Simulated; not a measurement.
# A hole started on a pair of F atoms pulled together in BaF2 (Pnma), part 2 of 2

Aim: find out whether an added hole stays on a pair of F atoms pulled together in BaF2 (Pnma) by distorting the lattice there, how its energy compares with the band edge, and how the answer depends on the level of theory. The model is a cell of 48 host atoms.

Plane-wave PAW DFT, PBE0 form with 0.38 exact exchange; relaxation of all atoms of a supercell at fixed charge in a uniform background; PAW set soft_1.

So far. Step 2 (Relaxation with the hole, PBE0 (α = 0.38)): Largest moments: 0.53 μB on F45, 0.45 μB on F39 and 0.00 μB on Ba9. The sizes of the moments in the atoms' spheres add to about 1.0 μB, shared by 2.0 atoms in effect, 99 % of it within 3.2 Å of the largest: the carrier is localised at or next to the trial site.

In doubt: the hybrid run may have settled on a false gap or state (in some of the runs), so the values of those runs are not to be relied on.

## (3) The states that it is compared with

Its energy has a meaning only beside the cell without the carrier and the carrier left in the undistorted cell, under the same functional.

Times on 8 threads of Arm Neoverse V2, shared host:

```csv
charge,start,kind,largest moment on one atom (μB),time
0,ideal sites,relaxation,-,2.2 min
+1,the relaxed neutral cell,"single point, state in doubt",0.05,2.5 min
```

Distances from F45, which holds the largest moment, without and with the hole:

```csv
atom,without (Å),with (Å),change (Å)
F39,3.07,1.91,-1.16
Ba9,2.68,2.72,0.04
Ba14,3.01,2.75,-0.26
Ba3,2.76,2.86,0.10
Ba1,2.76,3.56,0.80
```

The hole binds F45 and F39 into a pair, 3.07 Å apart without it and 1.91 Å with it.

## (4) States in the gap, PBE0 (α = 0.38)

A single point on the relaxed atoms asks for the levels and how far each is spread.

qp1_M1_trap.hyb/input.yaml reads:

```yaml
crystal:
  checkpoint: "../qp1_M1_trap.hrelax.run"
  host: checkpoint
total_charge: 1
basis:
  ecutwfc: 420
  xc_grid: 2
hamiltonian:
  xc: { preset: pbe0, exx: 0.38 }
  pseudopotentials: { kind: paw, paw: { folder: soft_1 } }
kpoints:
  mp_grid: { grid: [1, 1, 1] }
magnetization:
  spin_polarized: true
  initial_magnetization: 1
  spin_locking: { lock_magnetization: hard }
scf:
  occupations: { method: fixed }
  max_iter: 100
output:
  forces: true
  charged_corrections:
    epsilon: 2.63
    static_epsilon: [13.21, 11.96, 11.35]
    defect_position: [0.059328, 0.405975, 0.346647]
  eigenvalues: true
  eigenstates: { localisation: true }
  populations: true
  efg: {}
  write_density: true
  write_potential: true
  volumetric_format: npy
checkpoint:
  read: "../qp1_M1_trap.hrelax.run"
  write: "../qp1_M1_trap.hyb.run"
  compress: false
  write_wavefunctions: true
  write_every: 100000
```

Command:

```console
dft run input.yaml --threads 8 --pin off --max-ram 17899MiB --backend cpu --events-out ev --progress --plain --runs-dir out
```

Numbers of over 12 decimals in the logs are rounded to 6 here.

The program printed:

```text
[...]
crystal.checkpoint: the structure is that of <dir>, a `relax` run, at its step 7: its result, under {"exchange":"pbe","correlation":"pbe","exx":{"coeff":0.38,"omega":null}} at a charge of 1 e; 48 atoms read, 2 with a starting moment; [...]
Ba: output.efg is read without spin–orbit coupling, which moves field gradients at and beside such atoms by some per cent and up to a factor of two; PAW files take it under magnetization.noncollinear and magnetization.spin_orbit
[...]
Crystal: 48 atoms, lattice volume = 837.962 Å³
Basis set: ecut = 420 eV, 16417 PW (Γ), exchange–correlation on 150×150×150 points (8 copies of the dense FFT grid, shifted against one another)
Bands: 240, of which v1, the nominal top of the filled ones, is band 192 counted from 1 (191 counted from 0)
Symmetry: 1 space group operations
[...]
k-points: 1
[...]
Stability of the state it starts from, as read at its close in the collinear treatment: not read, because the functional holds exact exchange (a hybrid, or Hartree-Fock), whose exchange loop this test does not read (fock_operator); its run was given moments
[...]
Frozen-core exchange: fock
[...]
SCF iter   2: F=-121254.474634 eV  HF=-121254.474634 eV  |F-HF|=4.51e-10  |Δ(HF+E_count)|=  2.91e-10  Δρ=1.79e-7 (↑1.70e-7 ↓1.79e-7)  dr2=5.27e-10  dr2_m=4.78e-11  M=1.000 μB ∫|m|=1.145 μB  ethr=3.13e-12 (applied; sched 1.00e-12)  ⟨swp⟩=13.0  Hψ=1176  notcnv=0
SCF 1 converged in 2 iterations: F = -121254.474634 eV  dr2 = 5.27e-10
[...]
hybrid outer 1: dexx = +3.871e-10 eV, tail = 1.22e-9 eV
[...]
atom  37  F  V_zz =    +1.023290   η = 0.7746   by run symmetry: allowed
[...]
atom  39  F  V_zz =   +24.635746   η = 0.0738   by run symmetry: allowed
[...]
atom  45  F  V_zz =   +29.231574   η = 0.0342   by run symmetry: allowed
[...]
atom  47  F  V_zz =    -0.913650   η = 0.7306   by run symmetry: allowed
[...]
--- Charged-cell corrections in eV (Makov–Payne, q = +1.000 e, ε = 2.630 of the electrons, [13.210, 11.960, 11.350] with the ions) ---
[...]
E_corr1          = +0.810479  (monopole, q²α_M/2εL)
  F Makov-Payne    = n/a  (the rows are of the electrons' constant alone; dft place-levels tells what screens the charge)
[...]
--- Band table (eV) ---
[...]
--- Löwdin populations: 48 sites ---
  site symbol       q [e]    m [muB]
     0     Ba      8.1742     0.0003
     1     Ba      8.1812    -0.0000
     2     Ba      8.1809    -0.0002
  [... 5 atoms left out ...]
     8     Ba      8.1824    -0.0015
  [... 4 atoms left out ...]
    13     Ba      8.1826    -0.0014
  [... 3 atoms left out ...]
    17      F      7.8169    -0.0001
  [... 10 atoms left out ...]
    28      F      7.8197     0.0002
  [... 5 atoms left out ...]
    34      F      7.8168    -0.0002
  [... 1 atom left out ...]
    36      F      7.8204     0.0000
  [... 1 atom left out ...]
    38      F      7.4522     0.4606
  [... 5 atoms left out ...]
    44      F      7.3770     0.5501
  [... 1 atom left out ...]
    46      F      7.8167    -0.0001
  [... 1 atom left out ...]
  spilling = 0.007145 (of n_electrons = 383.000000)
[key lines of the parts left out:]
Magnetization: 1.0000 μB (192.0000 up, 191.0000 down)
Free energy (F): -121254.474634 eV
Fermi energy:    1.704998 (↑ 1.703624, ↓ 1.704998) eV
```

The job ended after 71 s (8 threads of Arm Neoverse V2, shared host; peak memory 2.5 GiB).

From eigenstates.tsv, first k-point; energies on the run's zero. The participation number counts the atoms that a state is spread over, of 48; bands count from 0.

```csv
spin,band,energy (eV),occupation,participation,largest share on,share
down,185,1.568,1.00,18.0,F18,0.12
down,186,1.574,1.00,16.6,F35,0.12
down,187,1.582,1.00,15.3,F36,0.18
down,188,1.624,1.00,24.3,F17,0.08
down,189,1.641,1.00,20.8,F36,0.12
down,190,1.705,1.00,22.1,F36,0.10
down,191,6.961,0.00,2.2,F45,0.52
down,192,13.109,0.00,39.8,Ba9,0.05
down,193,13.187,0.00,41.2,F33,0.04
down,194,13.855,0.00,25.2,Ba1,0.10
down,195,14.051,0.00,33.9,Ba1,0.06
up,186,1.567,1.00,18.2,F18,0.12
up,187,1.572,1.00,16.8,F35,0.12
up,188,1.581,1.00,14.9,F36,0.18
up,189,1.623,1.00,24.0,F17,0.09
up,190,1.641,1.00,20.9,F36,0.12
up,191,1.704,1.00,22.0,F36,0.10
up,192,13.065,0.00,34.6,F45,0.08
up,193,13.169,0.00,40.8,F33,0.04
up,194,13.775,0.00,24.4,Ba1,0.11
up,195,14.037,0.00,33.7,Ba3,0.07
up,196,14.077,0.00,35.9,Ba4,0.06
```

Under PBE0 form with 0.38 exact exchange at the zone centre alone, the highest filled state is spin down, spread over 22 of 48 atoms, and the lowest empty one, 5.26 eV above it, is spin down, spread over 2 of 48 atoms.

Löwdin populations of the atoms near the centre, and their excess over far atoms of the same element, which can also hold differences between inequivalent host sites (the log counts sites from 0):

```csv
atom,distance from the centre (Å),electrons,excess
F45,0.84,7.377,-0.440
F39,1.08,7.452,-0.365
Ba9,2.44,8.182,0.000
Ba14,2.59,8.183,0.000
F35,2.88,7.817,0.000
F18,2.95,7.817,0.000
Ba3,3.15,8.181,-0.002
F37,3.20,7.820,0.003
```

The largest moments in the atoms' spheres: F45 0.53, F39 0.45, Ba9 0.00, Ba14 0.00, Ba11 0.00, Ba4 0.00 μB.

Isotropic hyperfine couplings from the contact spin densities (Fermi contact term with core polarisation, no dipolar part), the largest:

```csv
atom,isotope,distance from the centre (Å),contact spin density (e/Å³),A (MHz)
F39,19F,1.08,1.16,724.1
F45,19F,0.84,1.09,679.0
Ba9,137Ba,2.44,-0.167,-12.4
Ba14,137Ba,2.59,-0.154,-11.4
Ba11,137Ba,3.51,0.0434,3.2
Ba3,137Ba,3.15,-0.0352,-2.6
F35,19F,2.88,-0.00362,-2.3
F18,19F,2.95,-0.00311,-1.9
F47,19F,3.26,-0.00183,-1.1
F26,19F,4.94,-0.00141,-0.9
```

Spin density in the bc plane at fractional x = 0.059, through the centre, with atoms of Ba and F within 0.45 Å of it.

Ten even steps from '0' (-0.01 e/Å³) to '9' (0.23 e/Å³), each cell a mean:
```
0000000000000000000000000000000
0000000000000000000000000000000
0000000000000000000000000000000
0000000000000000000000000000000
0000000000000000000000000000000
0000000000000000000000000000000
0000000000000000000000000000000
0000000000000000000000000000000
0000000000000000000000000000000
0000000000000000000000000000000
0000000000000000000000000000000
0000000000000000000000000000000
0000000000000000000000000000000
0000000000000000000000000000000
0000000000000011000000000000000
0000000000143000000000000000000
0000000000297100000000000000000
0000000000021000000000000000000
0000000000000000000000000000000
0000000000000000000000000000000
0000000000000000000000000000000
0000000000000000000000000000000
0000000000000000000000000000000
0000000000000000000000000000000
```
Columns run along b (11.0 Å), rows up along c (11.0 Å). Atoms in or near the plane, at fractional coordinates: Ba at (0.31, 0.52), Ba at (0.82, 0.00), Ba at (0.06, 0.75), Ba at (0.59, 0.25), F at (0.40, 0.06), F at (0.90, 0.55), F at (0.04, 0.20), F at (0.54, 0.70).

Valence density in the bc plane at fractional x = 0.059, through the centre, with atoms of Ba and F within 0.45 Å of it. It is the smooth field of the valence electrons, not physical close to the nuclei.

Ten steps, logarithmic in the rise over the least value, from '0' (0.01 × 1e0 e/Å³) to '9' (8.99 × 1e0 e/Å³), each cell a mean:
```
1100000002455321100001455455421
2100000000122223210001355554211
1111100000012344320000234431111
2344320000013444310000011110001
4555531011123343210000001111012
5545531122211222332100011211024
5455521122110125775210111110135
5554310111110148996322332100124
3332110112322247874234543211223
1111111245554234432245553235542
1011112455555311101244442368863
0001113554454200000123222479862
1000013555553111100011001356531
2210012455432233210000000122223
4310001122222343211100000001344
4310000001354432223331000012455
3210000013565322455553100112444
2332100013554223554554211112222
5774200112221124544553111111113
8985212221100124555542111100025
7863234432112223444321000111125
4422345432246542111111112444323
1101244422589852001111235555421
0001222212589741000111355445421
```
Columns run along b (11.0 Å), rows up along c (11.0 Å). Atoms in or near the plane, at fractional coordinates: Ba at (0.31, 0.52), Ba at (0.82, 0.00), Ba at (0.06, 0.75), Ba at (0.59, 0.25), F at (0.40, 0.06), F at (0.90, 0.55), F at (0.04, 0.20), F at (0.54, 0.70).

Electrostatic potential energy in the bc plane at fractional x = 0.059, through the centre, with atoms of Ba and F within 0.45 Å of it. With pseudopotentials it is smooth inside the atoms' cores, unlike the true potential.

Values in eV, 13 rows by 16 columns, each cell a mean:
```
 12  11   9   9  11   9   5   6   6  10   9  -2 -36 -38  -8   9
  8   3   5   9  11  10   2  -8   0   8  10   6   0   2   9  11
-23 -36 -12   8  11   9   2  -2   6  10  11  11  11  11  11   4
-42 -42  -9   9  12  10   9   8 -10   1  10   8   8  10   9  -6
 -8  -3   8  10   6   2   6   3 -22   0   2 -10  -2   8   9   4
 11  11  11   2 -27 -37 -10   9  11   8  -5 -15   0   3 -15   5
 10  11   9  -9 -43 -39  -5   9  11   9   6   5  10  -2 -15   8
  2   8   9   3  -7  -1   8   9  11  10   9  10  11  11   6  -1
 -1   8  11  10  10   4   2   9   5  -6  -3   7  11   9  -2 -13
  6   9  12  10  10   4   6   5 -24 -44 -29   4  11  10   5   3
-24 -10   8   4   5   9  10   3 -27 -36 -11   8  11  10  10   8
 -1   7   0 -10   0   8   2   7   4   4   9  10   5  -2   2   8
 11   9   3   0   7  -5 -28   4  11  11  11   4 -27 -42 -20   7
```
Columns run along b (11.0 Å; values clipped at the 3rd and 97th percentile), rows up along c (11.0 Å). Atoms in or near the plane, at fractional coordinates: Ba at (0.31, 0.52), Ba at (0.82, 0.00), Ba at (0.06, 0.75), Ba at (0.59, 0.25), F at (0.40, 0.06), F at (0.90, 0.55), F at (0.04, 0.20), F at (0.54, 0.70).

Uncorrected and at zero smearing, the relaxed cell lies 1.12 eV below the carrier in the undistorted cell.

This is not yet the binding energy: the image correction is missing, and with exact exchange at one k-point the spread carrier of the reference is itself shifted by a finite-cell term.

## (5) Placing the level against the band edges

A charged cell interacts with its images and has another zero of potential than the host, so place-levels corrects and aligns it with a run of the defect-free crystal.

levels.hyb.yaml reads:

```yaml
host:
  run: host.hyb.run
states: [qp1_M1_trap.hyb.run, q0_ideal.hyb.run, q0_M2_trap.hyb.run]
geometry_from:
  qp1_M1_trap.hyb.run: qp1_M1_trap.hrelax.run
  q0_ideal.hyb.run: q0_ideal.hrelax.run
  q0_M2_trap.hyb.run: q0_M2_trap.hrelax.run
  host.hyb.run: host.hrelax.run
chemical_potentials: {}
```

Command:

```console
dft place-levels levels.hyb.yaml -- --threads 8 --pin off --max-ram 17899MiB
```

The program printed:

```text
[...]
(+1/0) 1.664 eV above the valence edge, 9.769 eV under the conduction edge
formation energy of charge +1: -1.664 eV with the Fermi level at the valence edge
formation energy of charge 0: +0.000 eV with the Fermi level at the valence edge
  edges by {"exchange":"pbe","correlation":"pbe","exx":{"coeff":0.38,"omega":null}}, gap 11.432 eV; the host is sampled to repeats of 8.03 Å
  the defect's cells are sampled to repeats of 8.03 Å, like sampling
  charge +1: -121254.3033 eV with its correction of +0.171 eV, at epsilon [13.21, 11.96, 11.35], aligned at sites: -0.0048 eV, mean over 33 atomic sites at or beyond 4.01 Å from the defect at [0.0593, 0.4060, 0.3466], with +0.000000 for the charge's moments [...]
  charge +1: by its spins about the atoms it stands at 0.053 0.410 0.338, with an rms radius of about 1.4 Å (1.0 0.7 0.7 Å across the planes of the cell's vectors)
  charge 0: +0.000 eV for its dipole among its images, +0.000 omitted
  charge 0: states[2] (q0_M2_trap.hyb.run) stands 7.775 eV higher, with a moment of 2.00 μB against 0.00
  of the host: (host) band edges are its mesh's, and a band can turn off it. A run with kpoints.band_path: { path: [VBM, CBM], npoints: 1 } finds the zone's; [...]
  of states[0] (qp1_M1_trap.hyb.run): its energy less the host's errs by more the larger the cell: their exchange is not summed between the same points (point_sum); [...]
  of states[1] (q0_ideal.hyb.run): its only k-point is the zone centre, where a defect's energies can be off by tenths of an eV or more: see "From the zone centre to a mesh" in the quickstart; [...]
  of states[2] (q0_M2_trap.hyb.run): its energy less the host's errs by more the larger the cell: their exchange is not summed between the same points (point_sum); [...]
```

Run time: 1.1 s. Hardware: 8 threads.

Counted from the neutral cell, this state lies 1.66 eV below a free hole at the valence top.

## (6) Koopmans check

With the atoms held, the hole is filled again. If the energy is linear in the filling of the trapped state, its one-particle level equals the difference of the two total energies; the miss tells whether the cure for self-interaction is too weak or too strong.

vertical.hyb.yaml reads:

```yaml
host:
  run: host.hyb.run
states: [qp1_M1_trap.hyb.run, q0_ideal.hyb.run, q0_M2_trap.hyb.run]
geometry_from:
  qp1_M1_trap.hyb.run: qp1_M1_trap.hrelax.run
  q0_ideal.hyb.run: q0_ideal.hrelax.run
  q0_M2_trap.hyb.run: q0_M2_trap.hrelax.run
  host.hyb.run: host.hrelax.run
  qp1_M1_trap.hyb.at_q0.run: qp1_M1_trap.hrelax.run
chemical_potentials: {}
epsilon: 2.63
static_epsilon: [13.21, 11.96, 11.35]
vertical:
  - { from: qp1_M1_trap.hyb.run, to: qp1_M1_trap.hyb.at_q0.run, alignment: { sites: { defect_position: [0.059328, 0.405975, 0.346647] } } }
```

Command:

```console
dft place-levels vertical.hyb.yaml -- --threads 8 --pin off --max-ram 17899MiB
```

The program printed:

```text
[...]
(+1/0) 1.664 eV above the valence edge, 9.769 eV under the conduction edge
formation energy of charge +1: -1.664 eV with the Fermi level at the valence edge
formation energy of charge 0: +0.000 eV with the Fermi level at the valence edge
vertical +1 to 0: -6.423 eV against the conduction edge, +5.010 eV against the valence edge
  from vertical[0].from (qp1_M1_trap.hyb.run) to vertical[0].to (qp1_M1_trap.hyb.at_q0.run): correction +0.461 eV (with -0.000 eV of the moments' energy among images, +0.000 omitted), at epsilon 2.63, the first's at [13.21, 11.96, 11.35]; [...]
  one-particle level at charge +1: +4.959 eV over the valence edge, correction -0.347 eV
  of that level: its mesh has one k-point along a cell vector, or a list of points, so that it can be tenths of an eV off: output.eigenstates.nscf_kmesh removes part of the error, and two divisions an axis in kpoints.mp_grid remove most of it
  one-particle level at charge 0: +4.934 eV over the valence edge, correction +1.268 eV
[...]
the defect's cells are sampled to repeats of 8.03 Å, like sampling
[...]
charge +1: by its potential at epsilon 2.63 it stands at 0.059 0.406 0.344, with an rms radius of about 0.4 Å (0.4 0.0 0.0 Å across the planes of the cell's vectors)
  charge 0: +0.000 eV for its dipole among its images, +0.000 omitted
[...]
of vertical[0].from (qp1_M1_trap.hyb.run): its only k-point is the zone centre, where a defect's energies can be off by tenths of an eV or more: see "From the zone centre to a mesh" in the quickstart; [...]
  of vertical[0].to (qp1_M1_trap.hyb.at_q0.run): its only k-point is the zone centre, where a defect's energies can be off by tenths of an eV or more: see "From the zone centre to a mesh" in the quickstart; [...]
```

It took 1.1 s on 8 threads.

For the trial state:

```csv
vertical level from total energies (eV),its correction (eV),one-particle level at charge +1 (eV),at charge 0 (eV)
5.01,0.46,4.96,4.93
```

All above the valence top and corrected for the images. The level at charge +1 misses the vertical level by 0.05 eV, less than the image corrections that enter it (-0.35 eV on the one-particle level, 0.46 eV on the vertical one), so the test is rough.

## (7) Relaxing again with PBEsol

The relaxed structure is now handed to a plain semilocal functional and relaxed again, to see what is left without exact exchange or U. The start is the structure of PBE0 (α = 0.38).

qp1_M1_trap.semirelax/input.yaml reads:

```yaml
crystal:
  checkpoint: "../qp1_M1_trap.hrelax.run"
  host: checkpoint
total_charge: 1
basis:
  ecutwfc: 420
  xc_grid: 2
hamiltonian:
  xc: pbesol
  pseudopotentials: { kind: paw, paw: { folder: soft_1 }, xc_functional: pbe }
kpoints:
  mp_grid: { grid: [1, 1, 1] }
magnetization:
  spin_polarized: true
  initial_magnetization: 1
  spin_locking: { lock_magnetization: hard }
scf:
  occupations: { method: fermi_dirac, width: 0.01 }
  max_iter: 100
output:
  forces: true
  charged_corrections:
    epsilon: 2.63
    static_epsilon: [13.21, 11.96, 11.35]
    defect_position: [0.059328, 0.405975, 0.346647]
relax:
  f_tol: 0.02
  max_steps: 60
  escape_saddle: false
checkpoint:
  read: "../qp1_M1_trap.hrelax.run"
  write: "../qp1_M1_trap.semirelax.run"
  compress: false
  write_wavefunctions: true
  write_every: 100000
```

Command:

```console
dft run input.yaml --threads 8 --pin off --max-ram 17899MiB --backend cpu --events-out ev --progress --plain --runs-dir out
```

Elapsed: 45 s, on 8 threads; peak memory 1.7 GiB.

The relaxation took 7 steps and gained 0.61 eV.

From the single point at the end of this step. The sizes of the moments in the atoms' spheres add to about 1.0 μB, shared by about 27 atoms in effect: the carrier has spread out.

No level is given here: the program refused to align this charged cell with the host.

## (8) All levels of theory side by side

```csv
level of theory,atoms,gap (eV),atoms that share the moment,localised,energy against the free hole (eV),Koopmans miss (eV),time for the trial state
PBE0 (α = 0.38) †,relaxed,11.43,2.0,yes,-1.66,-0.05,11 min
PBEsol,relaxed,-,about 27,no,-,-,52 s
```

† Here the hybrid relaxation or its single point carries a warning about the state that it reached (a narrow gap in its semilocal warm-up or between frontier levels), so a lower state with the carrier may exist.

## (9) What came out

| Item | Value |
| --- | --- |
| carrier localised (PBEsol) | no |
| state found, lowest state in doubt (PBE0 (α = 0.38)) | localised |

In words: With PBE0 (α = 0.38) the hole is localised, shared by F45 and F39, and lies 1.66 eV below the free carrier: a stable small polaron at this level. The hybrid relaxation or its single point carries a warning about the state that it reached (a narrow gap in its semilocal warm-up or between frontier levels), so a lower state with the carrier may exist; the numbers describe the state found. The hole binds F45 and F39 into a pair, 3.07 Å apart without it and 1.91 Å with it (PBE0 (α = 0.38)). The answer hangs on the method: localised after relaxing with PBE0 (α = 0.38), spread with PBEsol. Semilocal functionals favour spread carriers, so their answer alone decides nothing. PBE0 (α = 0.38) meets the Koopmans condition for the level at charge +1 within 0.05 eV, which is inside the error of levels at one k-point in a cell of this size. A relaxation step took 83 s with PBE0 (α = 0.38) and 6.4 s with PBEsol. Band edges are read at the supercell's zone centre, where a test without exact exchange finds the host's gap within 0.05 eV of that on a dense mesh. The point with the carrier in the undistorted cell ran without the search for lower states. One trial site was relaxed, so another site or form can lie lower. What this leaves open: sampling at the zone centre alone can move energies of charged and open-shell states by tenths of an eV or more in cells of this size; the images are only 8.0 Å apart; spin–orbit coupling, which can matter with heavy atoms, is left out.

[Logs are printed without paths, hosts, clocks, repeated set-up lines and the standing remarks that a program may print on its own settings, such as how far it seeks lower states.]

[Hosts, paths, dates, database ids (printed as entryN), source tags and the programs' standing remarks are cut or masked in the printed files.]

[For some hosts the program warned that the k-mesh of the response run may be too coarse for force constants and the static dielectric constant; such warnings are not shown here.]
